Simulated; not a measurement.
# Collinear magnetic orders of EuPd2

Wanted: the moments of EuPd2 and the energy of each order that was tried.

Program: an electronic-structure code. Level of theory: LDA with U = 7.8 eV on Eu f; plane-wave spin-polarised DFT, collinear, default PAW files, self-consistent single point. Results are calculated unless marked as measured.

In doubt: couplings from runs with rigid moments are approximate, which bears on exchange couplings and what follows from them.

**1. The starting structure**

It takes space group Fd-3m (No. 227, cubic). Conventional cell: a = 7.771 Å, b = 7.771 Å, c = 7.771 Å, α = 90.00°, β = 90.00°, γ = 90.00°. Nearest to Eu lie 12 Pd at 3.22 Å and 4 Eu at 3.36 Å. Nearest to Pd lie 6 Pd at 2.75 Å and 6 Eu at 3.22 Å. Farther neighbours are not listed.

**2. Start 1: ferro ++**

The first start has every moment pointing the same way.

input.yaml reads:

```yaml
crystal:
  lattice:
    - [0.0, 3.885494814, 3.885494814]
    - [3.885494814, 0.0, 3.885494814]
    - [3.885494814, 3.885494814, 0.0]
  atoms:
    - { symbol: Eu, position: [0.25, 0.25, 0.25], spin: 7.0 }
    - { symbol: Eu, position: [0.0, 0.0, 0.0], spin: 7.0 }
    - { symbol: Pd, position: [0.625, 0.625, 0.125] }
    - { symbol: Pd, position: [0.625, 0.125, 0.625] }
    - { symbol: Pd, position: [0.625, 0.625, 0.625] }
    - { symbol: Pd, position: [0.125, 0.625, 0.625] }
magnetization:
  spin_polarized: true
kpoints:
  mp_grid: { grid: [10, 10, 10] }
hamiltonian:
  xc: lda
  hubbard:
    sites: [{ species: Eu, l: f, u_eff: 7.8 }]
    projectors: ortho-atomic
scf:
  occupations: { method: fermi_dirac, width: 0.1 }
checkpoint:
  write: ground.run
  compress: false
  write_wavefunctions: false
  write_every: 100000
```

Started as:

```
$ dft run input.yaml --threads 4 --pin off --max-ram 8192MiB --backend cpu --events-out ev --progress --plain --runs-dir out
```

Numbers of over 12 decimals in the logs are rounded to 6 here.

What it wrote:

```text
Engine: dft, x86_64-unknown-linux-gnu
Pseudopotentials: kind: paw
Pseudopotential: Eu, paw, valence charge 17, recommended cutoff 420 eV (normal), Eu.paw
Pseudopotential: Pd, paw, valence charge 18, recommended cutoff 420 eV (normal), Pd.paw
Functional definition: SPW92
  exchange = slater_x
  correlation = pw_c
Crystal: 6 atoms, lattice volume = 117.319 Å³
Basis set: ecut = 420 eV, 2277 PW (Γ)
Bands: 72, of which v1, the nominal top of the filled ones, is band 53 counted from 1 (52 counted from 0)
Symmetry: 48 space group operations
Space group: Fd-3m (ITA 227), of the structure as read, at distance tolerance 4.9e-5 Å
Magnetic group: BNS 227.128 (UNI 1630), of the structure as read, at distance tolerance 4.9e-5 Å
k-points: 47 of 1000
Non-local potential: Eu, projectors of the file, l = 0: 3, l = 1: 2, l = 2: 2, l = 3: 3
Non-local potential: Pd, projectors of the file, l = 0: 2, l = 1: 2, l = 2: 2, l = 3: 1
PAW form: soft (Blöchl's): semilocal exchange-correlation on the pseudo side does not see the compensation charge
PAW frozen core: Eu, regenerated for the run's functional, and the local potential with it (the file was generated under x = pbe(κ = 0.804, μ = 0.219515), c = pbe(β = 0.066725))
PAW frozen core: Pd, regenerated for the run's functional, and the local potential with it (the file was generated under x = pbe(κ = 0.804, μ = 0.219515), c = pbe(β = 0.066725))
PAW one-centre angular grid: Eu, 590 points (default); XC on 64 Gauss nodes
PAW one-centre angular grid: Pd, 590 points (default); XC on 64 Gauss nodes
Initial density: superposition of atomic densities (chi_scale 0.1, normalization cell)
Initial wavefunctions: pseudopotential atomic-orbital guess
Functional: x = slater, c = lda
SCF iter   1: F=—  HF=-44528.721269 eV  |F-HF|=—  |Δ(HF+E_count)|=         —  Δρ=1.71e-1 (↑1.71e-1 ↓1.50e-1)  dr2=2.30e2  dr2_m=1.40e0  M=14.673 μB ∫|m|=15.369 μB  β_m=0.30  ethr=3.10e-3  ⟨swp⟩=5.4  Hψ=24048  notcnv=0  defer=75
preconditioner: auto → Kerker (q_TF=auto, 2.683 Å⁻¹)  [metal: Δε(μ)=0.013 eV  Ē_g=9.850 eV  σ=0.100 eV  W_gap=0.03  n_scr=50 (ndim 8)  ℏωp=28.7 eV  f_vac=0.000  D(μ)=9.16/eV (n_scr^D=112)]
spin=Collinear: Kerker preconditioning applied to the charge; magnetization (m = ρ↑ − ρ↓) channel mixes plain (no charge-response kernel on spin).
SCF iter   2: F=—  HF=-44511.134487 eV  |F-HF|=—  |Δ(HF+E_count)|=    1.76e1  Δρ=3.75e-2 (↑3.75e-2 ↓2.82e-2)  dr2=2.24e0  dr2_m=4.20e-1  M=14.156 μB ∫|m|=14.467 μB  β_m=0.31  ethr=3.10e-3  ⟨swp⟩=2.3  Hψ=14885  notcnv=0  defer=1
SCF iter   3: F=—  HF=-44512.045570 eV  |F-HF|=—  |Δ(HF+E_count)|=   9.11e-1  Δρ=2.85e-2 (↑2.85e-2 ↓1.95e-2)  dr2=1.24e0  dr2_m=2.12e-1  M=14.192 μB ∫|m|=14.511 μB  β_m=0.65  ethr=2.12e-3  ⟨swp⟩=2.1  Hψ=9480  notcnv=0
SCF iter   4: F=—  HF=-44513.030823 eV  |F-HF|=—  |Δ(HF+E_count)|=   9.85e-1  Δρ=6.41e-3 (↑6.41e-3 ↓3.05e-3)  dr2=3.96e-2  dr2_m=1.37e-2  M=14.203 μB ∫|m|=14.543 μB  β_m=0.61  ethr=1.17e-3  ⟨swp⟩=5.4  Hψ=20334  notcnv=0  defer=2
SCF iter   5: F=—  HF=-44513.052734 eV  |F-HF|=—  |Δ(HF+E_count)|=   2.19e-2  Δρ=2.49e-3 (↑2.49e-3 ↓1.70e-3)  dr2=8.64e-3  dr2_m=2.17e-3  M=14.186 μB ∫|m|=14.522 μB  β_m=0.67  ethr=3.74e-5  ⟨swp⟩=3.5  Hψ=14658  notcnv=0  defer=2
SCF iter   6: F=—  HF=-44513.078185 eV  |F-HF|=—  |Δ(HF+E_count)|=   2.55e-2  Δρ=1.69e-3 (↑1.69e-3 ↓8.29e-4)  dr2=4.22e-3  dr2_m=7.73e-4  M=14.181 μB ∫|m|=14.515 μB  β_m=0.84  ethr=8.15e-6  ⟨swp⟩=2.2  Hψ=11901  notcnv=0  defer=1
SCF iter   7: F=—  HF=-44513.082502 eV  |F-HF|=—  |Δ(HF+E_count)|=   4.32e-3  Δρ=3.60e-4 (↑3.60e-4 ↓1.61e-4)  dr2=2.43e-4  dr2_m=1.82e-5  M=14.176 μB ∫|m|=14.512 μB  β_m=0.91  ethr=3.98e-6  ⟨swp⟩=2.0  Hψ=11708  notcnv=0
SCF iter   8: F=—  HF=-44513.082423 eV  |F-HF|=—  |Δ(HF+E_count)|=   7.91e-5  Δρ=9.66e-5 (↑9.66e-5 ↓4.72e-5)  dr2=3.45e-5  dr2_m=1.72e-6  M=14.176 μB ∫|m|=14.513 μB  β_m=0.96  ethr=2.29e-7  ⟨swp⟩=2.4  Hψ=10355  notcnv=0
Initial density: handed on by an earlier stage of this run
iter 1 solved again at ethr=3.56e-8 eV; its pass at ethr=9.43e-7 eV (dr2=3.77e-5 eV) is discarded
SCF iter   1: F=—  HF=-44513.082458 eV  |F-HF|=—  |Δ(HF+E_count)|=         —  Δρ=7.32e-5 (↑7.32e-5 ↓4.59e-5)  dr2=2.14e-5  dr2_m=5.85e-7  M=14.175 μB ∫|m|=14.513 μB  ethr=3.56e-8  ⟨swp⟩=2.3  Hψ=51081  notcnv=0
iteration 1: the SCF starts in the orbital order of the open f shells that the search before it chose, by its bands or by converging an SCF in each of two, with that order's moments; no other order was found more than 0.2 meV higher (one found slightly lower counts as degenerate)
preconditioner: auto → Kerker (q_TF=auto, 2.683 Å⁻¹)  [metal: Δε(μ)=0.039 eV  Ē_g=11.028 eV  σ=0.100 eV  W_gap=0.10  n_scr=50 (ndim 8)  ℏωp=28.7 eV  f_vac=0.000  D(μ)=3.09/eV (n_scr^D=14)]
spin=Collinear: Kerker preconditioning applied to the charge; magnetization (m = ρ↑ − ρ↓) channel mixes plain (no charge-response kernel on spin).
SCF iter   2: F=—  HF=-44513.082516 eV  |F-HF|=—  |Δ(HF+E_count)|=   5.83e-5  Δρ=2.29e-4 (↑2.29e-4 ↓2.26e-4)  dr2=3.82e-4  dr2_m=1.48e-7  M=14.174 μB ∫|m|=14.511 μB  β_m=0.30  ethr=2.02e-8  ⟨swp⟩=2.4  Hψ=12314  notcnv=0
SCF iter   3: F=—  HF=-44513.082465 eV  |F-HF|=—  |Δ(HF+E_count)|=   5.11e-5  Δρ=6.49e-5 (↑6.49e-5 ↓6.44e-5)  dr2=4.85e-5  dr2_m=1.14e-8  M=14.175 μB ∫|m|=14.512 μB  β_m=0.36  ethr=2.02e-8  ⟨swp⟩=2.0  Hψ=11648  notcnv=0
SCF iter   4: F=—  HF=-44513.082458 eV  |F-HF|=—  |Δ(HF+E_count)|=   6.79e-6  Δρ=2.18e-5 (↑2.18e-5 ↓2.13e-5)  dr2=5.58e-6  dr2_m=8.25e-9  M=14.175 μB ∫|m|=14.512 μB  β_m=0.62  ethr=2.02e-8  ⟨swp⟩=2.3  Hψ=9806  notcnv=0
SCF iter   5: F=—  HF=-44513.082457 eV  |F-HF|=—  |Δ(HF+E_count)|=   1.26e-6  Δρ=1.20e-5 (↑1.20e-5 ↓8.29e-6)  dr2=5.69e-7  dr2_m=2.42e-8  M=14.175 μB ∫|m|=14.513 μB  β_m=0.58  ethr=5.26e-9  ⟨swp⟩=2.3  Hψ=10248  notcnv=0
SCF iter   6: F=-44513.082457 eV  HF=-44513.082457 eV  |F-HF|=2.87e-8  |Δ(HF+E_count)|=   2.33e-7  Δρ=3.35e-6 (↑3.35e-6 ↓3.27e-6)  dr2=6.19e-8  dr2_m=6.77e-10  M=14.175 μB ∫|m|=14.513 μB  ethr=9.43e-11  ⟨swp⟩=2.7  Hψ=21705  notcnv=0
SCF 1 converged in 6 iterations: F = -44513.082457 eV  dr2 = 6.19e-8
  greatest PAW one-centre occupation: 1.001 electrons in one spin orbital (limit 2), on the Eu atom at site 1 (counted from 0), in its partial waves of l = 0
SCF converged after 14 iterations (8 of them in the search for the orbital order of the open f shells)
Magnetization: 14.1750 μB (60.0875 up, 45.9125 down)
Absolute magnetization: 14.5130 μB (∫|ρ↑−ρ↓|, with the PAW one-centre terms)
Spin contamination: 0.1264 ħ² per cell (⟨S²⟩ above its minimum at these occupations)
Per-site moments (μB) at R_I (Å): [(6.957206, 1.328944), (6.957206, 1.328944), (-0.038207, 1.133327), (-0.038207, 1.133327), (-0.038207, 1.133327), (-0.038207, 1.133327)]
Free energy (F): -44513.082457 eV
Harris-Foulkes:  -44513.082457 eV  (|F-HF|=2.87e-8)
Internal energy: -44512.983157 eV  (E = F + TS)
E sigma→0 (E₀):  -44513.032807 eV
Entropy (-TS):   -0.099300 eV (-16.550 meV/atom)
Fermi energy:    16.322680 eV
--- Per-component energies (eV) ---
  E_band       = -651.391319
  E_kinetic    = 2762.943119
  E_local      = -11771.316429  (includes V_loc(G=0)·N_el)
  E_nonlocal   = 1866.418239
  E_hartree    = 4796.144983
  E_xc         = -1022.665648
  E_vxc        = -1251.153707  (∫ρ·V_xc dr)
  E_hubbard    = 0.448263  (on-site DFT+U / exact-exchange correction)
  E_vhub       = -53.425047  (the Hubbard potential's part of the band-sum identity)
  E_paw        = -26879.032708  (= ΣΔE_a)
  E_vpaw       = -1797.153767  (= ΣTr[D̂ρ^β])
  E_aug_tail   = 0.000817  (compensation charges beyond the density's cutoff)
  E_ewald      = -14270.916503
  E_core_change = 4.992712  (= ΣΔE_core)
  E_smearing   = -0.099300  (= −TS)
  E_closure    = 0.000000  (closes the sum)
  Σ components = -44513.082457   (vs F -44513.082457, Δ=0.00e0)
Occupation matrices written to <dir>
```

The job ended after 23 s (4 threads of Intel Xeon Platinum 8488C (Sapphire Rapids), shared host; peak memory 1.1 GiB).

Site moment by atom:

| atom | site moment (μB) |
| --- | --- |
| Eu1 | 6.96 |
| Eu2 | 6.96 |
| Pd3 | -0.04 |
| Pd4 | -0.04 |
| Pd5 | -0.04 |
| Pd6 | -0.04 |

The run ends ferromagnetic, with moments up to 6.96 μB.

**3. Run 2 (antiferro +−)**

Now an order with opposed moments, at the same cutoff and smearing.

input.yaml, as its differences from that of step 2:

```diff
@@ -7,3 +7,3 @@
     - { symbol: Eu, position: [0.25, 0.25, 0.25], spin: 7.0 }
-    - { symbol: Eu, position: [0.0, 0.0, 0.0], spin: 7.0 }
+    - { symbol: Eu, position: [0.0, 0.0, 0.0], spin: -7.0 }
     - { symbol: Pd, position: [0.625, 0.625, 0.125] }
```

What it wrote:

```text
[...]
Crystal: 6 atoms, lattice volume = 117.319 Å³
Basis set: ecut = 420 eV, 2277 PW (Γ)
Bands: 72, of which v1, the nominal top of the filled ones, is band 53 counted from 1 (52 counted from 0)
Symmetry: 24 space group operations
[...]
k-points: 47 of 1000 (time reversal used)
[...]
Starting magnetic order: antiferromagnet; an inversion exchanges its spin sublattices: spin-degenerate at every k-point
[...]
SCF iter   1: F=—  HF=-44528.735284 eV  |F-HF|=—  |Δ(HF+E_count)|=         —  Δρ=1.62e-1 (↑1.62e-1 ↓1.62e-1)  dr2=2.35e2  dr2_m=1.37e0  M=0.000 μB ∫|m|=14.958 μB  β_m=0.30  ethr=3.10e-3  ⟨swp⟩=5.1  Hψ=23531  notcnv=0  defer=137
[...]
SCF iter   6: F=-44513.047495 eV  HF=-44513.047495 eV  |F-HF|=1.58e-8  |Δ(HF+E_count)|=   3.60e-8  Δρ=2.28e-6 (↑2.03e-6 ↓2.28e-6)  dr2=2.13e-8  dr2_m=2.57e-10  M=0.000 μB ∫|m|=14.109 μB  ethr=9.43e-11  ⟨swp⟩=3.6  Hψ=16996  notcnv=0
SCF 1 converged in 6 iterations: F = -44513.047495 eV  dr2 = 2.13e-8
[...]
SCF converged after 15 iterations (9 of them in the search for the orbital order of the open f shells)
Magnetization: 0.0000 μB (53.0000 up, 53.0000 down)
Absolute magnetization: 14.1133 μB (∫|ρ↑−ρ↓|, with the PAW one-centre terms)
[...]
Per-site moments (μB) at R_I (Å): [(6.918915, 1.328944), (-6.918913, 1.328944), (-9.260983422919522e-8, 1.133327), (-9.260983383140271e-8, 1.133327), (-9.260983368912975e-8, 1.133327), (-9.260983401685621e-8, 1.133327)]
Free energy (F): -44513.047495 eV
[...]
Internal energy: -44512.946614 eV  (E = F + TS)
E sigma→0 (E₀):  -44512.997054 eV
Entropy (-TS):   -0.100881 eV (-16.814 meV/atom)
Fermi energy:    16.335597 eV
[...]
Occupation matrices written to <dir>
```

Wall time 31 s (4 threads); peak memory 1.2 GiB.

Site moment by atom:

| atom | site moment (μB) |
| --- | --- |
| Eu1 | 6.92 |
| Eu2 | -6.92 |
| Pd3 | 0.00 |
| Pd4 | 0.00 |
| Pd5 | 0.00 |
| Pd6 | 0.00 |

The run ends antiferromagnetic, with moments up to 6.92 μB, 5.83 meV an atom above the first run in free energy.

**4. Run 3 (antiferro q=(0,0,1/2) +−+−)**

Wavevectors q are in fractions of the reciprocal vectors of the first cell as typed.

This order needs a doubled cell of 12 atoms.

input.yaml, the sections that differ from step 3:

```yaml
crystal:
  lattice:
    - [0.0, 3.885494814, 3.885494814]
    - [3.885494814, 0.0, 3.885494814]
    - [7.770989628, 7.770989628, 0.0]
  atoms:
    - { symbol: Eu, position: [0.25, 0.25, 0.125], spin: 7.0 }
    - { symbol: Eu, position: [0.25, 0.25, 0.625], spin: -7.0 }
    - { symbol: Eu, position: [0.0, 0.0, 0.0], spin: 7.0 }
    - { symbol: Eu, position: [0.0, 0.0, 0.5], spin: -7.0 }
    - { symbol: Pd, position: [0.625, 0.625, 0.0625] }
    - { symbol: Pd, position: [0.625, 0.625, 0.5625] }
    - { symbol: Pd, position: [0.625, 0.125, 0.3125] }
    - { symbol: Pd, position: [0.625, 0.125, 0.8125] }
    - { symbol: Pd, position: [0.625, 0.625, 0.3125] }
    - { symbol: Pd, position: [0.625, 0.625, 0.8125] }
    - { symbol: Pd, position: [0.125, 0.625, 0.3125] }
    - { symbol: Pd, position: [0.125, 0.625, 0.8125] }
kpoints:
  mp_grid: { grid: [10, 10, 5] }
# magnetization, hamiltonian, scf, checkpoint: as in step 3
```

What it wrote:

```text
[...]
Crystal: 12 atoms, lattice volume = 234.638 Å³
Basis set: ecut = 420 eV, 4553 PW (Γ)
Bands: 144, of which v1, the nominal top of the filled ones, is band 106 counted from 1 (105 counted from 0)
Symmetry: 12 space group operations
[...]
k-points: 58 of 500
[...]
Free energy (F): -89026.131092 eV
[...]
Internal energy: -89025.929409 eV  (E = F + TS)
E sigma→0 (E₀):  -89026.030250 eV
Entropy (-TS):   -0.201682 eV (-16.807 meV/atom)
Fermi energy:    16.334889 eV
[...]
Occupation matrices written to <dir>
[key lines of the parts left out:]
SCF converged after 19 iterations (10 of them in the search for the orbital order of the open f shells)
Magnetization: 0.0000 μB (106.0000 up, 106.0000 down)
```

Wall time 2.4 min (4 threads); peak memory 3.4 GiB.

Site moment by atom:

| atom | site moment (μB) |
| --- | --- |
| Eu1 | 6.94 |
| Eu2 | -6.94 |
| Eu3 | 6.94 |
| Eu4 | -6.94 |
| Pd5 | -0.03 |
| Pd6 | 0.03 |
| Pd7 | 0.00 |
| Pd8 | 0.00 |
| Pd9 | 0.00 |
| Pd10 | 0.00 |
| Pd11 | 0.00 |
| Pd12 | 0.00 |

The run ends antiferromagnetic, with moments up to 6.94 μB, 2.82 meV an atom above the first run in free energy.

**5. Order 4, typed as antiferro q=(0,0,1/2) +−−+**

A self-consistent run from these starting moments shows which magnetic state they lead to.

This order needs a doubled cell of 12 atoms.

input.yaml, as its differences from that of step 4:

```diff
@@ -8,4 +8,4 @@
     - { symbol: Eu, position: [0.25, 0.25, 0.625], spin: -7.0 }
-    - { symbol: Eu, position: [0.0, 0.0, 0.0], spin: 7.0 }
-    - { symbol: Eu, position: [0.0, 0.0, 0.5], spin: -7.0 }
+    - { symbol: Eu, position: [0.0, 0.0, 0.0], spin: -7.0 }
+    - { symbol: Eu, position: [0.0, 0.0, 0.5], spin: 7.0 }
     - { symbol: Pd, position: [0.625, 0.625, 0.0625] }
```

What it wrote:

```text
[...]
Crystal: 12 atoms, lattice volume = 234.638 Å³
Basis set: ecut = 420 eV, 4553 PW (Γ)
Bands: 144, of which v1, the nominal top of the filled ones, is band 106 counted from 1 (105 counted from 0)
[... 1 set-up line left out ...]
[...]
k-points: 58 of 500
[...]
Free energy (F): -89026.111563 eV
[...]
Internal energy: -89025.909859 eV  (E = F + TS)
E sigma→0 (E₀):  -89026.010711 eV
Entropy (-TS):   -0.201703 eV (-16.809 meV/atom)
Fermi energy:    16.332832 eV
[...]
Occupation matrices written to <dir>
[key lines of the parts left out:]
SCF converged after 17 iterations (8 of them in the search for the orbital order of the open f shells)
Magnetization: 0.0000 μB (106.0000 up, 106.0000 down)
```

It took 2.1 min on 4 threads; peak memory 3.4 GiB.

The run ends antiferromagnetic, with moments up to 6.93 μB, 4.45 meV an atom above the first run in free energy.

**6. Order 5, typed as antiferro q=(0,1/2,1/2) +−+−**

The density is converged from the given moments; the state reached depends on that start.

This order needs a doubled cell of 12 atoms.

This run holds the same structure in another cell (b 5.495 → 10.990 Å, c 10.990 → 9.517 Å, α 60.0 → 30.0°, β 60.0 → 54.7°).

input.yaml, the sections that differ from step 5:

```yaml
crystal:
  lattice:
    - [0.0, 3.885494814, 3.885494814]
    - [7.770989628, 0.0, 7.770989628]
    - [7.770989628, 3.885494814, 3.885494814]
  atoms:
    - { symbol: Eu, position: [0.25, 0.0, 0.25], spin: 7.0 }
    - { symbol: Eu, position: [0.25, 0.5, 0.25], spin: -7.0 }
    - { symbol: Eu, position: [0.0, 0.0, 0.0], spin: 7.0 }
    - { symbol: Eu, position: [0.0, 0.5, 0.0], spin: -7.0 }
    - { symbol: Pd, position: [0.625, 0.25, 0.125] }
    - { symbol: Pd, position: [0.625, 0.75, 0.125] }
    - { symbol: Pd, position: [0.625, 0.75, 0.625] }
    - { symbol: Pd, position: [0.625, 0.25, 0.625] }
    - { symbol: Pd, position: [0.625, 0.0, 0.625] }
    - { symbol: Pd, position: [0.625, 0.5, 0.625] }
    - { symbol: Pd, position: [0.125, 0.0, 0.625] }
    - { symbol: Pd, position: [0.125, 0.5, 0.625] }
kpoints:
  mp_grid: { grid: [10, 5, 10] }
# magnetization, hamiltonian, scf, checkpoint: as in step 5
```

What it wrote:

```text
[...]
Free energy (F): -89026.119703 eV
[...]
Internal energy: -89025.918300 eV  (E = F + TS)
E sigma→0 (E₀):  -89026.019001 eV
Entropy (-TS):   -0.201403 eV (-16.784 meV/atom)
Fermi energy:    16.334786 eV
[...]
Occupation matrices written to <dir>
[key lines of the parts left out:]
SCF converged after 17 iterations (9 of them in the search for the orbital order of the open f shells)
Magnetization: 0.0000 μB (106.0000 up, 106.0000 down)
```

Wall time 4.1 min (4 threads); peak memory 5.2 GiB.

The run ends antiferromagnetic, with moments up to 6.93 μB, 3.77 meV an atom above the first run in free energy.

**7. The states side by side**

Lowest of the starts tried; no proof of the ground state. Ranking, by row:

| typed order | final state | order kept | energy over the lowest (meV an atom) | energy (meV a magnetic atom) | largest moment (μB) | net moment (μB a cell) | atoms |
| --- | --- | --- | --- | --- | --- | --- | --- |
| ferro ++ | ferromagnetic | yes | 0 | 0 | 6.957 | 14.18 | 6 |
| antiferro q=(0,0,1/2) +-+- | antiferromagnetic | yes | 2.819 | 8.456 | 6.94 | 0 | 12 |
| antiferro q=(0,1/2,1/2) +-+- | antiferromagnetic | yes | 3.768 | 11.3 | 6.933 | 0 | 12 |
| antiferro q=(0,0,1/2) +--+ | antiferromagnetic | yes | 4.446 | 13.34 | 6.926 | 0 | 12 |
| antiferro +- | antiferromagnetic | yes | 5.827 | 17.48 | 6.919 | 0 | 6 |

**8. Do the couplings give these energies?**

Couplings from a run on the lowest state (rigid moments), for some of the shells:

| pair | distance (Å) | mean J (meV) | range within the shell (meV) |
| --- | --- | --- | --- |
| Eu–Eu | 3.36 | 1.88 | 0 |
| Eu–Eu | 5.49 | 0.0937 | 0 |
| Eu–Eu | 6.44 | 0.133 | 0 |
| Eu–Eu | 7.77 | 0.0162 | 0 |
| Eu–Eu | 8.47 | 0.0118 | 0 |
| Eu–Eu | 9.52 | 0.0154 | 0 |
| Eu–Eu | 10.09 | 0.0105 | 0 |

With E = −Σ J e·e over ordered pairs, summed pair by pair out to 10.99 Å, the orders cost (meV a magnetic atom):

| typed order | self-consistent | from the couplings |
| --- | --- | --- |
| ferro ++ | 0.0 | 0.0 |
| antiferro q=(0,0,1/2) +-+- | 8.5 | 8.2 |
| antiferro q=(0,1/2,1/2) +-+- | 11.3 | 11.4 |
| antiferro q=(0,0,1/2) +--+ | 13.3 | 14.0 |
| antiferro +- | 17.5 | 18.8 |

**9. Results**

```json
{
 "lowest state found": "ferromagnetic (typed ferro ++)",
 "largest site moment in that state": "6.96 μB",
 "net moment a cell in that state": "14.2 μB",
 "next state": "antiferromagnetic, 8.46 meV a magnetic atom higher"
}
```

**Reading.** Of the runs that finished, the ferromagnetic state from the start «ferro ++» lies lowest, with moments up to 6.96 μB, 8.5 meV a magnetic atom below the next, an antiferromagnetic state. The moments on Eu change by no more than 1 % between the orders, so they keep their size. The couplings rank the orders as the self-consistent runs do; the largest miss is 1.34 meV, on an order at 17.5 meV.

**Limits.** Only free energies at a smearing of 0.1 eV are compared; with states at the Fermi level the differences shift at zero width. Only the starts of this study were tried, which is no proof of the ground state: further patterns and wavevectors are not in the ranking. The cell is a computed entry of a database, at its computed volume; whether it is the phase that this substance takes at low temperature was not checked, so the results belong to this structure alone. The 4f shell is half filled, so it carries no orbital moment to first order.

[Logs and program files are shortened in this print: banners, set-up blocks, solver, clock and traceback lines can be left out without a mark of their own.]

[Logs are printed without paths, hosts, clocks, repeated set-up lines and the standing remarks that a program may print on its own settings, such as how far it seeks lower states.]

[Hosts, paths, dates, database ids (printed as entryN), source tags and the programs' standing remarks are cut or masked in the printed files.]

[Where a cell is said to come from a database of computed structures, the database is the Materials Project.]
